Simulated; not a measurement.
## Predicting a coupling of MnS from a short series in U

One exchange coupling of MnS was computed for several values of U. Fit a simple law to all rows but one, and predict the row left out.

Calculated with an electronic-structure code; PBEsol with U = 4 eV on Mn d; plane-wave spin-polarised DFT, collinear, default PAW files, exchange couplings from one run's states.

The database entry behind the starting cell differs from later determinations by our own check (an axis about 0.2 % short against later determinations), so it need not match the best structure at ambient conditions.

**1. Starting point**

It takes space group Fm-3m (No. 225, cubic). The conventional cell has a = 5.209 Å, b = 5.209 Å, c = 5.209 Å, α = 90.00°, β = 90.00°, γ = 90.00°. Nearest to Mn lie 6 S at 2.60 Å. Nearest to S lie 6 Mn at 2.60 Å. Farther neighbours and most contacts between anions are not listed.

**2. The reference run**

File input.yaml:

```yaml
crystal:
  lattice:
    - [0.0, 2.6045, 2.6045]
    - [2.6045, 0.0, 2.6045]
    - [5.209, 5.209, 0.0]
  atoms:
    - { symbol: Mn, position: [0.0, 0.0, 0.0], spin: 4.4 }
    - { symbol: Mn, position: [0.0, 0.0, 0.5], spin: -4.4 }
    - { symbol: S, position: [0.5, 0.5, 0.25] }
    - { symbol: S, position: [0.5, 0.5, 0.75] }
magnetization:
  spin_polarized: true
kpoints:
  mp_grid: { grid: [10, 10, 5] }
  band_path:
    path:
      - [0.0, 0.0, 0.0]
      - [0.0, 0.0, -0.5]
      - [0.3125, 0.625, 0.125]
      - [0.3125, 0.6875, 0.5]
      - [0.5, 0.5, 0.5]
      - [0.0, 0.0, 0.0]
      - [0.34375, 0.6875, 0.6875]
    npoints: 11
hamiltonian:
  xc: pbesol
  hubbard:
    sites: [{ species: Mn, l: d, u_eff: 4.0, starting_ns: occupation_matrices }]
scf:
  occupations: { method: fermi_dirac, width: 0.1 }
  lower_state_search: "off"
output:
  write_bands: true
  eigenstates:
    nscf_kmesh: { grid: [10, 10, 5] }
    top_band: c31
    exchange_couplings: { magnetic: [{ species: Mn }] }
checkpoint:
  read: ground.run
```

The run is started by

```
$ dft run input.yaml --threads 4 --pin off --max-ram 8192MiB --backend cpu --events-out ev --progress --plain --runs-dir out
```

Numbers of over 12 decimals in the logs are rounded to 6 here.

The log of the run:

```text
[...]
k-point 1 ↑: bands = [... 17 lower, 8.1597, 8.1597, 9.0827, 9.0827, 12.5575, 12.6512, 12.6512, 13.0291, ... 6 higher]
  k-point 2 ↑: bands = [... 17 lower, 7.8996, 7.8996, 9.4003, 9.4003, 12.3818, 12.5745, 12.5745, 13.2475, ... 6 higher]
  k-point 57 ↓: bands = [... 17 lower, 6.0870, 6.6608, 7.5030, 8.5451, 12.1968, 12.9990, 13.1048, 13.1272, ... 6 higher]
Occupation matrices written to <dir>
[key lines of the parts left out:]
SCF converged after 11 iterations
Magnetization: -0.0000 μB (21.0000 up, 21.0000 down)
Free energy (F): -9507.400890 eV
Fermi energy:    10.521629 eV
```

It took 5.9 min on 4 threads of Arm Neoverse N1, shared host; peak memory 1.4 GiB; 23 min of CPU time.

The state is antiferromagnetic, the couplings are taken by the formula for constrained moments, and E = −Σ J_ij e_i·e_j over ordered pairs of unit vectors. The series follows the Mn–Mn pairs at 5.21 Å that are the strongest in this run. The other runs read the same saved state with another U_eff and converge it again.

**3. The series**

| U (eV) | J (meV) | mean-field temperature (K) | largest moment (μB) | cheapest rotation on the mesh | gap |
| --- | --- | --- | --- | --- | --- |
| 0 | -6.113 | 267 | 4.14 | not negative | open |
| 2.4 | ? | ? | ? | ? | ? |
| 4 | -2.178 | 83.2 | 4.41 | not negative | open |
| 5.6 | -0.9363 | 29.2 | 4.47 | not negative | open |

The cheapest rotation is the lowest energy of a small turn of the moments; a negative one marks a state that is not the lowest by its couplings. Wanted: J at U = 2.4 eV.

**4. The fit**

As a first guess: antiferromagnetic exchange by virtual hops, direct or through an anion, goes as t²/(U + Δ) in its simplest form, with a hopping t and an offset Δ that U does not change. Then 1/|J| is a straight line in U: 1/|J| = a + b U.

| x = U | y = 1/\|J\| | x − x̄ | y − ȳ | fit |
| --- | --- | --- | --- | --- |
| 0 | 0.1636 | -3.20 | -0.400 | 0.1007 |
| 4 | 0.4591 | 0.800 | -0.104 | 0.6793 |
| 5.6 | 1.068 | 2.4 | 0.504 | 0.9108 |

With x̄ = 3.200 and ȳ = 0.5636, least squares gives b = Σ(x − x̄)(y − ȳ)/Σ(x − x̄)² = 0.1447 and a = ȳ − b x̄ = 0.1007. At x = 2.4 the line gives y = 0.4479, so J = -2.23 meV.

**5. Results**

```json
{
 "J predicted by the fit": "-2.23 meV",
 "J of the withheld run": "-3.72 meV",
 "mean-field temperature of the withheld run": "152 K",
 "largest moment of the withheld run": "4.33 μB",
 "its cheapest rotation and gap": "not negative, open"
}
```

What this shows: The fit predicts -2.23 meV, and the withheld run gave -3.72 meV: a miss of 40 %. The line holds the rows used within 63 % of J, so this law does not describe the series. No offset Δ is read from this fit. A straight line in J itself holds these rows as well or better (within 12 %), so the series does not single out the hopping form. In 3 of the 4 runs the program gave no Tyablikov temperature (mean unsettled).

Caveats: Leaving out the upper third of the empty bands moves the rigid couplings by up to 11 % in these runs, a measure of how firm the rows are. Temperatures are mean-field values for classical spins, which lie above the model's own transition. Against total energies, these couplings put the other orders at 22 meV («antiferro q=(0,1/2,1/2) +−», self-consistent 36) and 39 meV («ferro +», self-consistent 53) a magnetic atom above «antiferro q=(0,0,1/2) +−» (free energies at a smearing of 0.1 eV; pairs out to 11.1 Å, the last 1 Å of which moves the sums by up to 0.26 meV; q in fractions of the reciprocal vectors of the smallest cell). The cell is a database entry; whether it is the phase that this substance takes at low temperature was not checked, so the results belong to this structure alone. The program's own search for lower states was off in the run that this rests on.

[Logs and program files are shortened in this print: banners, set-up blocks, solver, clock and traceback lines can be left out without a mark of their own.]

[Logs are printed without paths, hosts, clocks, repeated set-up lines and the standing remarks that a program may print on its own settings, such as how far it seeks lower states.]

[Hosts, paths, dates, database ids (printed as entryN), source tags and the programs' standing remarks are cut or masked in the printed files.]

[Where a cell is said to come from a database of computed structures, the database is the Materials Project.]
